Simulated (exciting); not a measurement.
# Core excitons at the Ti K edge of TiO2 (Anatase), part 2 of 2

Wanted: the near-edge spectrum and the bound core excitons at the Ti K edge of TiO2 (Anatase).

exciting sodium; X-ray absorption, core-level Bethe-Salpeter equation, exchange and statically screened direct term, Tamm-Dancoff, all-electron LAPW+lo PBEsol.

So far. Step 6 (Exchange alone): Maxima (height): 1.6 eV (0.12), 10.2 eV (0.15), 16.7 eV (0.97), 19.4 eV (0.74) and 24.1 eV (0.76); 1 lower ones aren't listed. The spectrum is that of the independent-particle run within 1 %. Step 7 (A changed run): What this input changed: empty states in the screening from 60 to 3.

## (8) Ground state with other settings

Level of this step: all-electron LAPW+lo DFT, PBEsol, ZORA valence, Dirac core, self-consistent field (exciting).

In this try the input is made faulty on purpose, to show what that does.

File input.xml:

```
<input>
  <title>TiO2</title>
  <structure speciespath="." autormt="false" epslat="1.0e-5">
    <crystal>
      <basevect>-3.5755507997 3.5755507997 8.9899940910</basevect>
      <basevect>3.5755507997 -3.5755507997 8.9899940910</basevect>
      <basevect>3.5755507997 3.5755507997 -8.9899940910</basevect>
    </crystal>
    <species speciesfile="Ti.xml" rmt="2.055">
      <atom coord="0.7500000000 0.2500000000 0.5000000000"/>
      <atom coord="0.0000000000 0.0000000000 0.0000000000"/>
    </species>
    <species speciesfile="O.xml" rmt="1.490">
      <atom coord="0.7919000000 0.7919000000 0.0000000000"/>
      <atom coord="0.5419000000 0.0419000000 0.5000000000"/>
      <atom coord="0.9581000000 0.4581000000 0.5000000000"/>
      <atom coord="0.2081000000 0.2081000000 0.0000000000"/>
    </species>
  </structure>
  <groundstate do="fromscratch" xctype="GGA_PBE_SOL" ngridk="3 3 5" rgkmax="4.5" gmaxvr="14" nempty="8" swidth="0.001" maxscl="100" epsengy="1e-5"/>
</input>
```

File SPECIES.xml, added lines:

```
<lo l="L">  <!-- L = 0, 1, 2 -->
  <wf matchingOrder="0" trialEnergy="0.1500" searchE="false"/>
  <wf matchingOrder="1" trialEnergy="0.1500" searchE="false"/>
  <wf matchingOrder="0" trialEnergy="0.9000" searchE="false"/>
</lo>
```

Launch:

```console
OMP_NUM_THREADS=1 mpirun -n 4 exciting
```

Numbers of over 12 decimals in the logs are rounded to 6 here.

Log:

```text
EXCITING SODIUM started
********************************************************************************
* Ground-state run starting from atomic densities                              *
********************************************************************************
+ Starting initialization                                                      +
[... lattice and species ...]
 Spin treatment                             :    spin-unpolarised
 Number of Bravais lattice symmetries       :      16
[...]
valence-band maximum at   11      0.0000  0.0000  0.4000
     conduction-band minimum at    1      0.0000  0.0000  0.0000
+ Self-consistent loop stopped                                                 +
 STATE.OUT is written
********************************************************************************
* Groundstate module stopped                                                   *
********************************************************************************
 Total time spent (seconds)                 :        33.93
| EXCITING SODIUM stopped                                                      =
[key lines of the parts left out:]
Total energy                               :     -2005.86618433
Fermi energy                               :         0.16570395
```

It took 34 s on 4 MPI ranks of Arm Neoverse V1, shared host.

Against the second ground state the total energy moves by 1506 meV an atom and the gap by 0.02 eV.

## (9) Another input

input.xml, as its differences from that of step 8:

```diff
@@ -19,3 +19,20 @@
   </structure>
-  <groundstate do="fromscratch" xctype="GGA_PBE_SOL" ngridk="3 3 5" rgkmax="4.5" gmaxvr="14" nempty="8" swidth="0.001" maxscl="100" epsengy="1e-5"/>
+  <groundstate do="skip" xctype="GGA_PBE_SOL" ngridk="3 3 5" rgkmax="4.5" gmaxvr="14" nempty="8" swidth="0.001" maxscl="100" epsengy="1e-5"/>
+  <xs xstype="BSE" ngridk="3 3 5" ngridq="3 3 5" vkloff="0.097 0.273 0.493" rgkmax="4.5" nempty="39" gqmax="3" lmaxapwwf="5" lmaxemat="2" broad="0.01727" tevout="true">
+    <energywindow intv="178.086 179.703" points="439"/>
+    <screening screentype="full" nempty="60"/>
+    <BSE xas="true" xasspecies="1" xasatom="1" xasedge="K" bsetype="singlet" nstlxas="1 35"/>
+    <qpointset>
+      <qpoint>0 0 0</qpoint>
+    </qpointset>
+    <plan>
+      <doonly task="xsgeneigvec"/>
+      <doonly task="writepmatxs"/>
+      <doonly task="scrgeneigvec"/>
+      <doonly task="scrwritepmat"/>
+      <doonly task="screen"/>
+      <doonly task="scrcoulint"/>
+      <doonly task="exccoulint"/>
+    </plan>
+  </xs>
 </input>
```

Launch:

```console
OMP_NUM_THREADS=1 mpirun -n 4 exciting
```

Log:

```text
| EXCITING SODIUM started for task xsgeneigvec ( 301)                          =
One-shot GS runs for BSE calculations
One-shot GS runs for k+qmt/2 grids
Info(xsgeneigvec): Generating eigenvectors for Q-point      1
Info(xsgeneigvec): Generation of eigenvectors finished
| EXCITING SODIUM started for task writepmatxs ( 320)                          =
Info(writepmatxs): Momentum matrix elements finished
| EXCITING SODIUM started for task scrgeneigvec ( 401)                         =
One-shot GS runs for BSE calculations
One-shot GS runs for k+qmt/2 grids
Info(xsgeneigvec): Generating eigenvectors for Q-point      1
Using screening GS parameters.
Info(xsgeneigvec): Generation of eigenvectors finished
| EXCITING SODIUM started for task scrwritepmat ( 420)                         =
Info(writepmatxs): Momentum matrix elements finished
Info(scrwritepmat): Momentum matrix elements for screening finished
| EXCITING SODIUM started for task screen ( 430)                               =
Info(screenlauncher): Calculating screening for unshifted q-grid.
Info(screenlauncher): Number of q points:      16
Info(screenlauncher): lowest (partially)  unoccupied state:     25
Info(screenlauncher): highest (partially) occupied state  :     24
Info(screenlauncher): number of occupied states considered:   24
Info(screenlauncher): number of unoccupied states considered:   61
Info(screenlauncher): Starting loop over q-points
Info(screenlauncher): Screening for unshifted q-grid finished
Info(screenlauncher): Screening finished
| EXCITING SODIUM started for task scrcoulint ( 440)                           =
Info(scrcoulintlauncher): Setting up screened Coulomb interaction matrix W.
Info(scrcoulintlauncher): Using momentum transfer vectors from list :   1 to  1
Info(scrcoulintlauncher): Calculating screened Coulomb interaction matrix W
Info(scrcoulintlauncher): Momentum transfer list index: iqmt=  1
Info(scrcoulintlauncher): Momentum transfer: vqmtl=   0.000   0.000   0.000
Info(scrcoulintlauncher): Calculating RR block of W
Info(scrcoulint): Inspecting occupations...
Info(setranges_modxs): Number of non-reduced k-points:       45
Info(setranges_modxs): Number of states considered:       64
Info(setranges_modxs): Number of (partially) occupied states:       10
Info(setranges_modxs): Highest (partially) occupied states:       24
Info(setranges_modxs): Number of (partially) unoccupied states:       40
Info(setranges_modxs): Lowest (partially) unoccupied states:       25
Info(scrcoulint): Selecting transitions...
Info(select_transitions): Inspecting transitions in the  band interval:
  lowest occupied state:   1
  highest occupied state:   2
  lowest unoccupied state:  25
  highest unoccupied state:  59
  Opening gap with a scissor of:      0.000/H      0.000/eV
Info(select_transitions): Number of participating transitions:    3150
Info(scrcoulint): Size of file SCCLI will be about     0.075571 GB
Info(scrcoulint): Using q-grid
Info(scrcoulint): Number of reduced q-points:     16
Info(scrcoulint): Number of non-reduced q-points:     45
mkdir: cannot create directory ‘EMATRAD’: File exists
```

The job ended after 7.6 min (4 MPI ranks).

The run was cut off at its time limit.

What this input changed: basis cutoff rgkmax from 7 to 4.5.

## (10) From independent particles to the full kernel

| level | curve passes 0.15 (eV) | highest maximum (eV) | its height |
| --- | --- | --- | --- |
| IP | 11.7 | 16.7 | 0.97 |
| RPA | 11.7 | 16.7 | 0.97 |
| singlet | 8.5 | 15.7 | 1.00 |

| E (eV) | IP | RPA | singlet |
| --- | --- | --- | --- |
| -4.0 | 0.01 | 0.01 | 0.01 |
| -3.0 | 0.01 | 0.01 | 0.03 |
| -2.0 | 0.01 | 0.01 | 0.01 |
| -1.0 | 0.01 | 0.01 | 0.02 |
| 0.0 | 0.02 | 0.02 | 0.04 |
| 1.0 | 0.08 | 0.08 | 0.11 |
| 2.0 | 0.10 | 0.10 | 0.06 |
| 3.0 | 0.06 | 0.06 | 0.09 |
| 4.0 | 0.11 | 0.11 | 0.09 |
| 5.0 | 0.10 | 0.10 | 0.05 |
| 6.0 | 0.05 | 0.05 | 0.05 |
| 7.0 | 0.05 | 0.05 | 0.07 |
| 8.0 | 0.07 | 0.07 | 0.13 |
| 9.0 | 0.10 | 0.10 | 0.17 |
| 10.0 | 0.15 | 0.15 | 0.18 |
| 11.0 | 0.13 | 0.13 | 0.19 |
| 12.0 | 0.19 | 0.19 | 0.35 |
| 13.0 | 0.31 | 0.31 | 0.46 |
| 14.0 | 0.36 | 0.36 | 0.71 |
| 15.0 | 0.66 | 0.66 | 0.82 |
| 16.0 | 0.85 | 0.85 | 0.95 |
| 17.0 | 0.90 | 0.90 | 0.64 |
| 18.0 | 0.67 | 0.67 | 0.67 |
| 19.0 | 0.71 | 0.71 | 0.71 |
| 20.0 | 0.70 | 0.70 | 0.66 |
| 21.0 | 0.69 | 0.69 | 0.60 |
| 22.0 | 0.58 | 0.58 | 0.51 |
| 23.0 | 0.56 | 0.56 | 0.59 |
| 24.0 | 0.75 | 0.75 | 0.65 |
| 25.0 | 0.62 | 0.62 | 0.52 |

## (11) Results

```
absorber and edge   : Ti K, atom 1
surroundings        : 4 O at 1.93 Å and 2 O at 1.98 Å (distorted octahedral, site symmetry -4m2)
first bright state  : -3.20 eV from the Kohn–Sham onset, on this mesh
highest maximum     : 15.7 eV
cost of the BSE run : 47 min on 4 MPI ranks of Arm Neoverse V1, shared host; the last task ran on as many threads
```

**Reading.** Is a core exciton bound? Yes on this mesh: the first bright state (over 5 % of the brightest) lies at -3.20 eV from the Kohn–Sham onset and at -3.33 eV from the lowest bare transition of its own mesh. Exchange alone changes the independent-particle spectrum by 0.0 % r.m.s. With 45 k points the binding energies are rough, and fine structure above the first lines is partly noise of the mesh. Exchange and the short-range direct term aren't converged in the kernel cutoff. The zero comes from the unshifted 3×3×5 ground-state mesh; it is exact only where the band minimum lies on that mesh. The Kohn–Sham onset, 4858 eV, is no photon energy (tabulated edge of the element: 4966 eV): the scale needs a rigid shift. Bands and screening come from semilocal DFT, whose small gap overscreens. Quadrupole transitions, which feed the pre-edge, are left out. Vibrations and energy-dependent lifetimes are left out. The structure is a published determination, not relaxed.

[Banner, clock and machine lines of the logs are left out without a mark of their own.]

[Logs are printed without paths, hosts, clocks, repeated set-up lines and the standing remarks that a program may print on its own settings, such as how far it seeks lower states.]

[Hosts, paths, dates, database ids (printed as entryN), source tags and the programs' standing remarks are cut or masked in the printed files.]
